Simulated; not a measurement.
# AlN (F-43m): Ge_Al, q = 0

Wanted: the geometry of Ge_Al at charge 0 in AlN (F-43m), and the states that it brings. We take a cell of 54 host atoms with 1 Al taken out and 1 Ge put in.

Calculated with an electronic-structure code; plane-wave PAW DFT, r2SCAN; relaxation and single points of a defect supercell.

## 1. The structure

The cell holds 54 atoms: 26 Al, 27 N and 1 Ge. Its edges and angles: a = 9.269 Å, b = 9.269 Å, c = 9.269 Å, α = 60.0°, β = 60.0°, γ = 60.0°. It derives from AlN (space group F-43m). Nearest the centre at fractional (0.333, 0.667, 0.667): Ge35 at 0.00 Å, N34 at 1.89 Å, N30 at 1.89 Å, N18 at 1.89 Å, N36 at 1.89 Å, Al23 at 3.09 Å, Al31 at 3.09 Å, Al5 at 3.09 Å.

As a file:

```xyz
54
Lattice="0.0000 6.5542 6.5542 6.5542 0.0000 6.5542 6.5542 6.5542 0.0000" Properties=species:S:1:pos:R:3 pbc="T T T"
Al    0.0000    0.0000    0.0000
N     1.0924    1.0924    1.0924
Al    2.1847    2.1847    0.0000
N     3.2771    3.2771    1.0924
Al    4.3695    4.3695    0.0000
N     5.4618    5.4618    1.0924
Al    2.1847    0.0000    2.1847
N     3.2771    1.0924    3.2771
Al    4.3695    2.1847    2.1847
N     5.4618    3.2771    3.2771
Al    6.5542    4.3695    2.1847
N     7.6466    5.4618    3.2771
Al    4.3695    0.0000    4.3695
N     5.4618    1.0924    5.4618
Al    6.5542    2.1847    4.3695
N     7.6466    3.2771    5.4618
Al    8.7389    4.3695    4.3695
N     9.8313    5.4618    5.4618
Al    0.0000    2.1847    2.1847
N     1.0924    3.2771    3.2771
Al    2.1847    4.3695    2.1847
N     3.2771    5.4618    3.2771
Al    4.3695    6.5542    2.1847
N     5.4618    7.6466    3.2771
Al    2.1847    2.1847    4.3695
N     3.2771    3.2771    5.4618
Al    4.3695    4.3695    4.3695
N     5.4618    5.4618    5.4618
Al    6.5542    6.5542    4.3695
N     7.6466    7.6466    5.4618
Al    4.3695    2.1847    6.5542
N     5.4618    3.2771    7.6466
Al    6.5542    4.3695    6.5542
N     7.6466    5.4618    7.6466
Ge    8.7389    6.5542    6.5542
N     9.8313    7.6466    7.6466
Al    0.0000    4.3695    4.3695
N     1.0924    5.4618    5.4618
Al    2.1847    6.5542    4.3695
N     3.2771    7.6466    5.4618
Al    4.3695    8.7389    4.3695
N     5.4618    9.8313    5.4618
Al    2.1847    4.3695    6.5542
N     3.2771    5.4618    7.6466
Al    4.3695    6.5542    6.5542
N     5.4618    7.6466    7.6466
Al    6.5542    8.7389    6.5542
N     7.6466    9.8313    7.6466
Al    4.3695    4.3695    8.7389
N     5.4618    5.4618    9.8313
Al    6.5542    6.5542    8.7389
N     7.6466    7.6466    9.8313
Al    8.7389    8.7389    8.7389
N     9.8313    9.8313    9.8313
```

Screening for the image-charge correction: ε∞ = 4.64, ε0 = 8.51, computed on the host (DFPT, PBEsol, on the r2SCAN cell), and a cell off the functional's own equilibrium shifts the ionic part.

The cell's shortest repeat is 9.3 Å.

Spin is on, and the cell's moment is fixed at 1 μB.

## 2. Relaxation, r2SCAN

Random displacements of about 0.05 Å break the site symmetry at the start, so that the relaxation can reach a distorted minimum if there is one. Forces are taken at one point at (¼, ¼, ¼). The electron count is odd, so at least one spin is unpaired; this run locks the moment at 1 μB.

Input file q0_M1.relax/input.yaml:

```yaml
crystal:
  lattice:
    - [0.0, 2.18472995, 2.18472995]
    - [2.18472995, 0.0, 2.18472995]
    - [2.18472995, 2.18472995, 0.0]
  atoms:
    - { symbol: Al, position: [0.0, 0.0, 0.0] }
    - { symbol: "N", position: [0.25, 0.25, 0.25] }
  supercell: [3, 3, 3]
  defects: [{ substitution: { at: 34, symbol: Ge } }]
basis:
  ecutwfc: 500
  xc_grid: 2
hamiltonian:
  xc: r2scan
  pseudopotentials: { kind: paw, paw: { folder: soft_1 } }
kpoints:
  mp_grid: { grid: [1, 1, 1], shift: [0.25, 0.25, 0.25] }
magnetization:
  spin_polarized: true
  initial_magnetization: 1
  spin_locking: { lock_magnetization: hard }
scf:
  occupations: { method: fixed }
  max_iter: 100
output:
  forces: true
  charged_corrections: { epsilon: 4.64, static_epsilon: 8.51 }
relax:
  f_tol: 0.02
  max_steps: 80
  random_displacement: { amplitude: 0.05, seed: 9139 }
checkpoint:
  write: "../q0_M1.relax.run"
  compress: false
  write_wavefunctions: true
  write_every: 100000
```

Command:

```
$ dft run input.yaml --threads 4 --pin off --max-ram 7536MiB --backend cpu --events-out ev --progress --plain --runs-dir out
```

Numbers of over 12 decimals in the logs are rounded to 6 here.

The program printed:

```text
[... repeated set-up lines and file paths are left out, and long positions are rounded to six places ...]
Warning: This run holds its total moment fixed (magnetization.spin_locking.lock_magnetization: hard) and mixes its density by anderson or broyden (scf.mixing.algorithm, typed or taken by auto). [...]
Engine: dft, aarch64-unknown-linux-gnu
Pseudopotentials: kind: paw
Pseudopotential: Al, paw, valence charge 3, recommended cutoff 500 eV (meta_gga), soft_1/Al.paw
Pseudopotential: N, paw, valence charge 5, recommended cutoff 500 eV (meta_gga), soft_1/N.paw
Pseudopotential: Ge, paw, valence charge 14, recommended cutoff 500 eV (meta_gga), soft_1/Ge.paw
Functional definition: r2SCAN
  parameter k0 = 0.174
  parameter k1 = 0.065
  parameter a1 = 4.9479
  exchange = r2scan_x(k0 = k0, k1 = k1, a1 = a1)
  correlation = r2scan_c
Crystal: 54 atoms, lattice volume = 563.102 Å³
Basis set: ecut = 500 eV, 14331 PW (Γ), exchange–correlation on 144×144×144 points (8 copies of the dense FFT grid, shifted against one another)
Bands: 168, of which v1, the nominal top of the filled ones, is band 114 counted from 1 (113 counted from 0)
Symmetry: 1 space group operations
k-points: 1
Non-local potential: Al, projectors of the file, l = 0: 2, l = 1: 2, l = 2: 1
Non-local potential: N, projectors of the file, l = 0: 2, l = 1: 2, l = 2: 1
Non-local potential: Ge, projectors of the file, l = 0: 2, l = 1: 2, l = 2: 3, l = 3: 1
PAW form: soft (Blöchl's): semilocal exchange-correlation on the pseudo side does not see the compensation charge
PAW frozen core: Al, regenerated for the run's functional (the file was generated under x = pbe(κ = 0.804, μ = 0.219515), c = pbe(β = 0.066725))
PAW frozen core: N, regenerated for the run's functional (the file was generated under x = pbe(κ = 0.804, μ = 0.219515), c = pbe(β = 0.066725))
PAW frozen core: Ge, regenerated for the run's functional (the file was generated under x = pbe(κ = 0.804, μ = 0.219515), c = pbe(β = 0.066725))
PAW one-centre angular grid: Al, 302 points (default); XC on 160 Gauss nodes
PAW one-centre angular grid: N, 302 points (default); XC on 160 Gauss nodes
PAW one-centre angular grid: Ge, 590 points (default); XC on 160 Gauss nodes
Initial density: superposition of atomic densities (chi_scale 0.1, normalization cell, long waves kept (reshape's long-wave potential 0.03 eV rms))
Starting moments: Σ|m| = 1 μB on 54 of 54 sites
Initial wavefunctions: pseudopotential atomic-orbital guess
Functional: x = r2scan, c = r2scan; τ floored in thin density (d = 2e-4 eV/Å³)
SCF iter   1: F=—  HF=-28850.680980 eV  |F-HF|=—  |Δ(HF+E_count)|=         —  Δρ=6.89e-2 (↑6.84e-2 ↓6.89e-2)  dr2=1.31e2  dr2_τ=3.72e0  dr2_m=8.46e-3  M=1.000 μB ∫|m|=1.009 μB  β_m=1.20  ethr=3.10e-3  ⟨swp⟩=5.0  Hψ=1150  notcnv=0  defer=102
preconditioner: auto → Resta (q_TF=auto, 2.345 Å⁻¹)  ε∞=3.3  [insulator: Δε(μ)=0.765 eV  Ē_g=15.300 eV  n_scr=112 (ndim 8)  ℏωp=23.1 eV  f_vac=0.000  ε∞_Penn≈3.3]
spin=Collinear: Resta preconditioning applied to the charge; magnetization (m = ρ↑ − ρ↓) channel mixes plain (no charge-response kernel on spin).
SCF iter   2: F=—  HF=-28824.777448 eV  |F-HF|=—  |Δ(HF+E_count)|=    2.59e1  Δρ=3.57e-2 (↑3.57e-2 ↓3.56e-2)  dr2=3.51e1  dr2_τ=2.85e-1  dr2_m=4.32e-3  M=1.000 μB ∫|m|=1.082 μB  β_m=1.20  ethr=3.10e-3  ⟨swp⟩=3.0  Hψ=582  notcnv=0  defer=103  κ⁻¹=1.0e0(r=1)
SCF iter   3: F=—  HF=-28820.755588 eV  |F-HF|=—  |Δ(HF+E_count)|=    4.02e0  Δρ=1.82e-2 (↑1.82e-2 ↓1.78e-2)  dr2=4.39e0  dr2_τ=4.70e-2  dr2_m=5.34e-3  M=1.000 μB ∫|m|=1.142 μB  β_m=1.20  ethr=3.10e-3  ⟨swp⟩=2.0  Hψ=575  notcnv=0  defer=104  κ⁻¹=5.9e-2(r=2)
SCF iter   4: F=—  HF=-28821.256862 eV  |F-HF|=—  |Δ(HF+E_count)|=   5.01e-1  Δρ=1.21e-2 (↑1.21e-2 ↓1.20e-2)  dr2=1.70e0  dr2_τ=2.34e-2  dr2_m=4.24e-4  M=1.000 μB ∫|m|=1.152 μB  β_m=1.20  ethr=1.93e-3  ⟨swp⟩=2.0  Hψ=360  notcnv=0  defer=102  κ⁻¹=6.0e-3(r=3)
SCF iter   5: F=—  HF=-28821.407849 eV  |F-HF|=—  |Δ(HF+E_count)|=   1.51e-1  Δρ=1.68e-3 (↑1.47e-3 ↓1.68e-3)  dr2=2.94e-2  dr2_τ=7.75e-4  dr2_m=2.51e-3  M=1.000 μB ∫|m|=1.167 μB  β_m=1.20  ethr=7.47e-4  ⟨swp⟩=3.5  Hψ=465  notcnv=0  defer=102  κ⁻¹=1.8e-4(r=4)
SCF iter   6: F=—  HF=-28821.424290 eV  |F-HF|=—  |Δ(HF+E_count)|=   1.64e-2  Δρ=8.75e-4 (↑8.75e-4 ↓8.49e-4)  dr2=1.06e-2  dr2_τ=1.36e-4  dr2_m=1.17e-4  M=1.000 μB ∫|m|=1.130 μB  β_m=1.20  ethr=1.29e-5  ⟨swp⟩=3.5  Hψ=473  notcnv=0  defer=105  κ⁻¹=4.5e-5(r=5)
SCF iter   7: F=—  HF=-28821.425859 eV  |F-HF|=—  |Δ(HF+E_count)|=   1.57e-3  Δρ=5.70e-4 (↑5.70e-4 ↓5.67e-4)  dr2=4.04e-3  dr2_τ=6.70e-5  dr2_m=1.61e-5  M=1.000 μB ∫|m|=1.136 μB  β_m=1.20  ethr=4.68e-6  ⟨swp⟩=2.0  Hψ=426  notcnv=0  defer=105  κ⁻¹=2.5e-5(r=6)
SCF iter   8: F=—  HF=-28821.426792 eV  |F-HF|=—  |Δ(HF+E_count)|=   9.34e-4  Δρ=2.14e-4 (↑2.05e-4 ↓2.14e-4)  dr2=6.42e-4  dr2_τ=7.19e-6  dr2_m=1.55e-5  M=1.000 μB ∫|m|=1.134 μB  β_m=1.20  ethr=1.78e-6  ⟨swp⟩=2.5  Hψ=535  notcnv=0  defer=105  κ⁻¹=4.4e-6(r=7)
SCF iter   9: F=—  HF=-28821.427038 eV  |F-HF|=—  |Δ(HF+E_count)|=   2.46e-4  Δρ=9.57e-5 (↑8.78e-5 ↓9.57e-5)  dr2=1.74e-4  dr2_τ=1.74e-6  dr2_m=3.73e-6  M=1.000 μB ∫|m|=1.132 μB  β_m=1.20  ethr=2.83e-7  ⟨swp⟩=2.5  Hψ=430  notcnv=0  defer=105  κ⁻¹=1.2e-6(r=8)
SCF iter  10: F=—  HF=-28821.427089 eV  |F-HF|=—  |Δ(HF+E_count)|=   5.13e-5  Δρ=3.97e-5 (↑3.97e-5 ↓3.65e-5)  dr2=2.85e-5  dr2_τ=3.14e-7  dr2_m=1.20e-6  M=1.000 μB ∫|m|=1.133 μB  β_m=1.20  ethr=7.66e-8  ⟨swp⟩=2.5  Hψ=493  notcnv=0  defer=105  κ⁻¹=7.8e-7(r=8)
SCF iter  11: F=—  HF=-28821.427090 eV  |F-HF|=—  |Δ(HF+E_count)|=   8.47e-7  Δρ=2.04e-5 (↑1.98e-5 ↓2.04e-5)  dr2=6.38e-6  dr2_τ=1.08e-7  dr2_m=1.01e-7  M=1.000 μB ∫|m|=1.133 μB  β_m=1.20  ethr=4.41e-9  ⟨swp⟩=4.0  Hψ=881  notcnv=0  κ⁻¹=2.0e-6(r=8)
SCF iter  12: F=—  HF=-28821.427089 eV  |F-HF|=—  |Δ(HF+E_count)|=   4.51e-7  Δρ=1.03e-5 (↑1.01e-5 ↓1.03e-5)  dr2=1.18e-6  dr2_τ=2.94e-8  dr2_m=4.41e-8  M=1.000 μB ∫|m|=1.133 μB  β_m=1.20  ethr=2.81e-9  ⟨swp⟩=3.5  Hψ=747  notcnv=0  κ⁻¹=6.0e-7(r=8)
SCF iter  13: F=-28821.427090 eV  HF=-28821.427090 eV  |F-HF|=4.83e-8  |Δ(HF+E_count)|=   3.14e-7  Δρ=5.11e-6 (↑5.11e-6 ↓4.82e-6)  dr2=3.12e-7  dr2_τ=6.62e-9  dr2_m=9.29e-9  M=1.000 μB ∫|m|=1.133 μB  ethr=5.21e-10  ⟨swp⟩=2.5  Hψ=653  notcnv=0
SCF 1 converged in 13 iterations: F = -28821.427090 eV  dr2 = 3.12e-7
  greatest PAW one-centre occupation: 0.998 electrons in one spin orbital (limit 2), on the Ge atom at site 34 (counted from 0), in its partial waves of l = 2
relax step   1: F+E_penalty+E_count = -28821.42708968 eV  Δ(F+E_penalty+E_count) = +0.000e0 eV  max|allowed force component| = 1.678e0 eV/Å  Δτ_max = 0.0000 Å  (13 SCF iters, dr2 threshold 1.00e-5 eV, accepted)
[... the SCF cycles and remarks between the steps are left out from here to the last step ...]
relax step   2: F+E_penalty+E_count = -28822.47928678 eV  Δ(F+E_penalty+E_count) = -1.052e0 eV  max|allowed force component| = 9.428e-1 eV/Å  Δτ_max = 0.0743 Å  (8 SCF iters, dr2 threshold 1.00e-4 eV, accepted)
relax step   3: F+E_penalty+E_count = -28822.93247057 eV  Δ(F+E_penalty+E_count) = -4.532e-1 eV  max|allowed force component| = 3.286e-1 eV/Å  Δτ_max = 0.0996 Å  (8 SCF iters, dr2 threshold 5.56e-5 eV, accepted)
relax step   4: F+E_penalty+E_count = -28822.96689495 eV  Δ(F+E_penalty+E_count) = -3.442e-2 eV  max|allowed force component| = 1.320e-1 eV/Å  Δτ_max = 0.0321 Å  (7 SCF iters, dr2 threshold 1.31e-5 eV, accepted)
relax step   5: F+E_penalty+E_count = -28822.96914631 eV  Δ(F+E_penalty+E_count) = -2.251e-3 eV  max|allowed force component| = 4.586e-2 eV/Å  Δτ_max = 0.0064 Å  (7 SCF iters, dr2 threshold 2.12e-6 eV, accepted)
SCF iter   1: F=—  HF=-28822.969631 eV  |F-HF|=—  |Δ(HF+E_count)|=         —  Δρ=1.16e-4 (↑9.90e-5 ↓1.16e-4)  dr2=1.42e-4  dr2_τ=7.65e-5  dr2_m=3.55e-6  M=1.000 μB ∫|m|=1.141 μB  β_m=1.20  ethr=4.97e-7  ⟨swp⟩=4.5  Hψ=671  notcnv=0  defer=104
SCF iter   2: F=—  HF=-28822.969662 eV  |F-HF|=—  |Δ(HF+E_count)|=   3.03e-5  Δρ=7.44e-5 (↑7.44e-5 ↓7.15e-5)  dr2=6.52e-5  dr2_τ=1.56e-7  dr2_m=1.27e-7  M=1.000 μB ∫|m|=1.142 μB  β_m=1.20  ethr=6.26e-8  ⟨swp⟩=2.0  Hψ=538  notcnv=0  defer=101  κ⁻¹=1.0e0(r=1)
SCF iter   3: F=—  HF=-28822.969414 eV  |F-HF|=—  |Δ(HF+E_count)|=   2.47e-4  Δρ=3.71e-5 (↑3.48e-5 ↓3.71e-5)  dr2=1.72e-5  dr2_τ=6.02e-8  dr2_m=3.42e-8  M=1.000 μB ∫|m|=1.142 μB  β_m=1.20  ethr=2.87e-8  ⟨swp⟩=2.0  Hψ=423  notcnv=0  defer=101  κ⁻¹=1.4e-1(r=2)
SCF iter   4: F=—  HF=-28822.969414 eV  |F-HF|=—  |Δ(HF+E_count)|=   5.78e-7  Δρ=9.97e-6 (↑9.00e-6 ↓9.97e-6)  dr2=1.65e-6  dr2_τ=9.14e-9  dr2_m=2.02e-8  M=1.000 μB ∫|m|=1.142 μB  β_m=1.20  ethr=7.59e-9  ⟨swp⟩=2.0  Hψ=460  notcnv=0  defer=101  κ⁻¹=4.7e-3(r=3)
SCF iter   5: F=—  HF=-28822.969414 eV  |F-HF|=—  |Δ(HF+E_count)|=   6.59e-7  Δρ=6.20e-6 (↑6.20e-6 ↓5.41e-6)  dr2=5.81e-7  dr2_τ=2.87e-9  dr2_m=6.68e-9  M=1.000 μB ∫|m|=1.142 μB  β_m=1.20  ethr=7.28e-10  ⟨swp⟩=2.0  Hψ=423  notcnv=0  defer=101  κ⁻¹=2.0e-3(r=4)
SCF iter   6: F=—  HF=-28822.969414 eV  |F-HF|=—  |Δ(HF+E_count)|=   1.83e-7  Δρ=2.64e-6 (↑2.23e-6 ↓2.64e-6)  dr2=9.02e-8  dr2_τ=6.75e-10  dr2_m=2.24e-9  M=1.000 μB ∫|m|=1.142 μB  β_m=1.20  ethr=4.41e-11  ⟨swp⟩=2.0  Hψ=1020  notcnv=0  κ⁻¹=5.5e-4(r=5)
SCF iter   7: F=-28822.969414 eV  HF=-28822.969414 eV  |F-HF|=5.07e-9  |Δ(HF+E_count)|=  1.82e-10  Δρ=9.37e-7 (↑9.37e-7 ↓7.96e-7)  dr2=1.06e-8  dr2_τ=1.24e-10  dr2_m=1.86e-10  M=1.000 μB ∫|m|=1.142 μB  ethr=3.98e-11  ⟨swp⟩=3.5  Hψ=880  notcnv=0
SCF 6 converged in 7 iterations: F = -28822.969414 eV  dr2 = 1.06e-8
relax step   6: F+E_penalty+E_count = -28822.96941445 eV  Δ(F+E_penalty+E_count) = -2.681e-4 eV  max|allowed force component| = 9.248e-3 eV/Å  Δτ_max = 0.0029 Å  (7 SCF iters, accepted)
NSCF: frozen V_eff on 1 k-points
the band table was solved once a step of the walk had ended and its energy, with any forces and stress, was formed, with the checks that follow a solve (1930 applications of the Hamiltonian). They found nothing against the state; [...]
iter 1 solved again at ethr=4.66e-12 eV; its pass at ethr=3.10e-3 eV (dr2=1.06e-8 eV) is discarded
SCF iter   1: F=—  HF=-28822.969414 eV  |F-HF|=—  |Δ(HF+E_count)|=         —  Δρ=9.37e-7 (↑9.37e-7 ↓7.96e-7)  dr2=1.06e-8  dr2_τ=1.24e-10  dr2_m=1.86e-10  M=1.000 μB ∫|m|=1.142 μB  β_m=1.20  ethr=4.66e-12  ⟨swp⟩=1.0  Hψ=940  notcnv=0
SCF iter   2: F=-28822.969414 eV  HF=-28822.969414 eV  |F-HF|=4.38e-9  |Δ(HF+E_count)|=   3.91e-9  Δρ=5.64e-7 (↑5.40e-7 ↓5.64e-7)  dr2=4.85e-9  dr2_τ=3.66e-11  dr2_m=7.50e-12  M=1.000 μB ∫|m|=1.142 μB  ethr=4.66e-12  ⟨swp⟩=2.0  Hψ=571  notcnv=0
SCF 7 converged in 2 iterations: F = -28822.969414 eV  dr2 = 4.85e-9
NSCF: frozen V_eff on 1 k-points
the band table was solved once a step of the walk had ended and its energy, with any forces and stress, was formed, with the checks that follow a solve (1303 applications of the Hamiltonian). They found nothing against the state; [...]
SCF converged after 2 iterations
Stability not checked: this state was not tested for a lower state beside it, because the mixer in use, unlike msr1, does not test its closes by its own steps (another_mixer; see scf.mixing.algorithm and scf.lower_state_search)
Magnetization: 1.0000 μB (114.0000 up, 113.0000 down)
Absolute magnetization: 1.1436 μB (∫|ρ↑−ρ↓|, with the PAW one-centre terms)
Spin contamination: 0.0041 ħ² per cell (⟨S²⟩ above its minimum at these occupations)
Per-site moments (μB) at R_I (Å): [(0.000202062, 0.779635), (0.000970142, 0.777948), (0.00106984, 0.773665), [... 51 left out ...]
Free energy (F): -28822.969414 eV
Harris-Foulkes:  -28822.969414 eV  (|F-HF|=4.38e-9)
Internal energy: -28822.969414 eV  (E = F + TS)
E sigma→0 (E₀):  -28822.969414 eV
Fermi energy:    10.547048 (↑ 10.547048, ↓ 6.861315) eV
--- Per-component energies (eV) ---
  E_band       = 182.130848
  E_kinetic    = 4336.012469
  E_local      = -8539.808642  (includes V_loc(G=0)·N_el)
  E_nonlocal   = 1390.666240
  E_hartree    = 3507.491456
  E_xc         = -2629.081972
  E_vxc        = -3217.340386  (∫ρ·V_xc dr)
  E_paw        = -17892.044465  (= ΣΔE_a)
  E_vpaw       = -974.173715  (= ΣTr[D̂ρ^β])
  E_aug_tail   = -0.000174  (compensation charges beyond the density's cutoff)
  E_vtau       = 171.792119  (kinetic-family band-sum trace: ∫τ·v_τ [+ j·A + Jᵃ·Aᵃ] dr)
  E_ewald      = -8992.757506
  E_core_change = -3.446821  (= ΣΔE_core)
  E_smearing   = -0.000000  (= −TS)
  E_closure    = 0.000000  (closes the sum)
  Σ components = -28822.969414   (vs F -28822.969414, Δ=0.00e0)
--- Forces (eV/Å), atoms counted from 1 ---
  atom   1  Al    -0.00058951    -0.00139535    -0.00112071
  atom   2  N     -0.00235399     0.00165983     0.00095370
  [... 2 atoms left out ...]
  atom   5  Al     0.00100834    -0.00460407     0.00100046
  [... 7 atoms left out ...]
  atom  13  Al     0.00346278    -0.00006902    -0.00009874
  [... 4 atoms left out ...]
  atom  18  N     -0.00219251     0.00608310     0.00494799
  [... 4 atoms left out ...]
  atom  23  Al    -0.00109956     0.00209232    -0.00637551
  [... 6 atoms left out ...]
  atom  30  N     -0.00298565     0.00651948    -0.00233292
  atom  31  Al    -0.00076206    -0.00325236     0.00161932
  [... 2 atoms left out ...]
  atom  34  N     -0.00174920    -0.00470688     0.00600731
  atom  35  Ge     0.00051356    -0.00849704    -0.00938944
  atom  36  N      0.00410404     0.00650707     0.00876474
  [... 16 atoms left out ...]
  atom  53  Al     0.00312877    -0.00517379    -0.00497456
  [... 1 atom left out ...]
  max |Σ_I F_I| component: 1.41e-2 eV/Å
--- Band table (eV) ---
  k-point 0 ↑: bands = ["-16.8017", "-16.8014", "-16.7747", "-16.6857", [... 160 left out ...] "18.0215", "18.6318", "18.6584", "18.6590"]
  k-point 0 ↓: bands = ["-16.7849", "-16.7846", "-16.6796", "-16.6341", [... 160 left out ...] "18.0460", "18.6848", "18.6854", "18.7091"]
--- Relaxed structure (6 steps of the walk, 6 accepted, 0 SCFs on fresh bases) ---
  F+E_penalty+E_count = -28822.96941445 eV   max|allowed force component| = 9.248e-3 eV/Å
  atoms:
    - { symbol: Al, position: [-0.000552, 0.000636, 0.000238] }
    - { symbol: N, position: [0.083125, 0.084081, 0.083689] }
    [... 2 atoms left out ...]
    - { symbol: Al, position: [-0.003127, 0.004699, 0.667329] }
    [... 7 atoms left out ...]
    - { symbol: Al, position: [-0.003122, 0.667670, 0.004338] }
    [... 4 atoms left out ...]
    - { symbol: N, position: [0.072593, 0.757243, 0.756871] }
    [... 4 atoms left out ...]
    - { symbol: Al, position: [0.331679, 0.000439, 0.665276] }
    [... 6 atoms left out ...]
    - { symbol: N, position: [0.423198, 0.406707, 0.756833] }
    - { symbol: Al, position: [0.331668, 0.665649, 6.443495626895501e-5] }
    [... 2 atoms left out ...]
    - { symbol: N, position: [0.423198, 0.757198, 0.406345] }
    - { symbol: Ge, position: [0.324188, 0.658173, 0.657800] }
    - { symbol: N, position: [0.411933, 0.745958, 0.745609] }
    [... 16 atoms left out ...]
    - { symbol: Al, position: [0.666442, 0.665660, 0.665292] }
    [... 1 atom left out ...]
```

The job ended after 2.1 min (4 threads of Arm Neoverse V1, shared host; peak memory 1.9 GiB).

The steps of the relaxation:

| step | energy less that of the first step (eV) | largest force component (eV/Å) |
| --- | --- | --- |
| 1 | 0.0000 | 1.6784 |
| 2 | -1.0522 | 0.9428 |
| 3 | -1.5054 | 0.3286 |
| 4 | -1.5398 | 0.1320 |
| 5 | -1.5421 | 0.0459 |
| 6 | -1.5423 | 0.0092 |

The atoms that moved most (Å, from the sites as typed, ahead of the random displacement, the mean shift of all atoms taken out):

| atom | dx | dy | dz | length |
| --- | --- | --- | --- | --- |
| Ge35 | -0.115 | -0.115 | -0.115 | 0.199 |
| N36 | -0.057 | -0.057 | -0.057 | 0.098 |
| N18 | 0.091 | -0.022 | -0.022 | 0.096 |
| N30 | -0.022 | 0.091 | -0.022 | 0.096 |
| N34 | -0.022 | -0.022 | 0.091 | 0.096 |
| Al17 | -0.029 | 0.018 | 0.018 | 0.039 |
| Al33 | 0.018 | 0.018 | -0.029 | 0.039 |
| Al29 | 0.018 | -0.029 | 0.018 | 0.039 |

The largest force component ends at 0.0092 eV/Å, within the tolerance of 0.02 eV/Å. The energy fell by 1.54 eV, counted from the randomly displaced start.

Neighbours of Ge35 at the end:

| atom | distance (Å) |
| --- | --- |
| N34 | 1.919 |
| N30 | 1.919 |
| N18 | 1.920 |
| N36 | 1.993 |
| Al17 | 2.903 |
| Al29 | 2.903 |
| Al33 | 2.903 |
| Al51 | 3.130 |
| Al47 | 3.130 |
| Al5 | 3.130 |
| Al21 | 3.130 |
| Al13 | 3.131 |
| Al25 | 3.131 |

(Part 1 of 2 ends here.)

[Logs are printed without paths, hosts, clocks, repeated set-up lines and the standing remarks that a program may print on its own settings, such as how far it seeks lower states.]

[Hosts, paths, dates, database ids (printed as entryN), source tags and the programs' standing remarks are cut or masked in the printed files.]

[A defect's name tells the site on which it was built; relaxed atoms can leave that site.]

[For some hosts the program warned that the k-mesh of the response run may be too coarse for force constants and the static dielectric constant; such warnings are not shown here.]
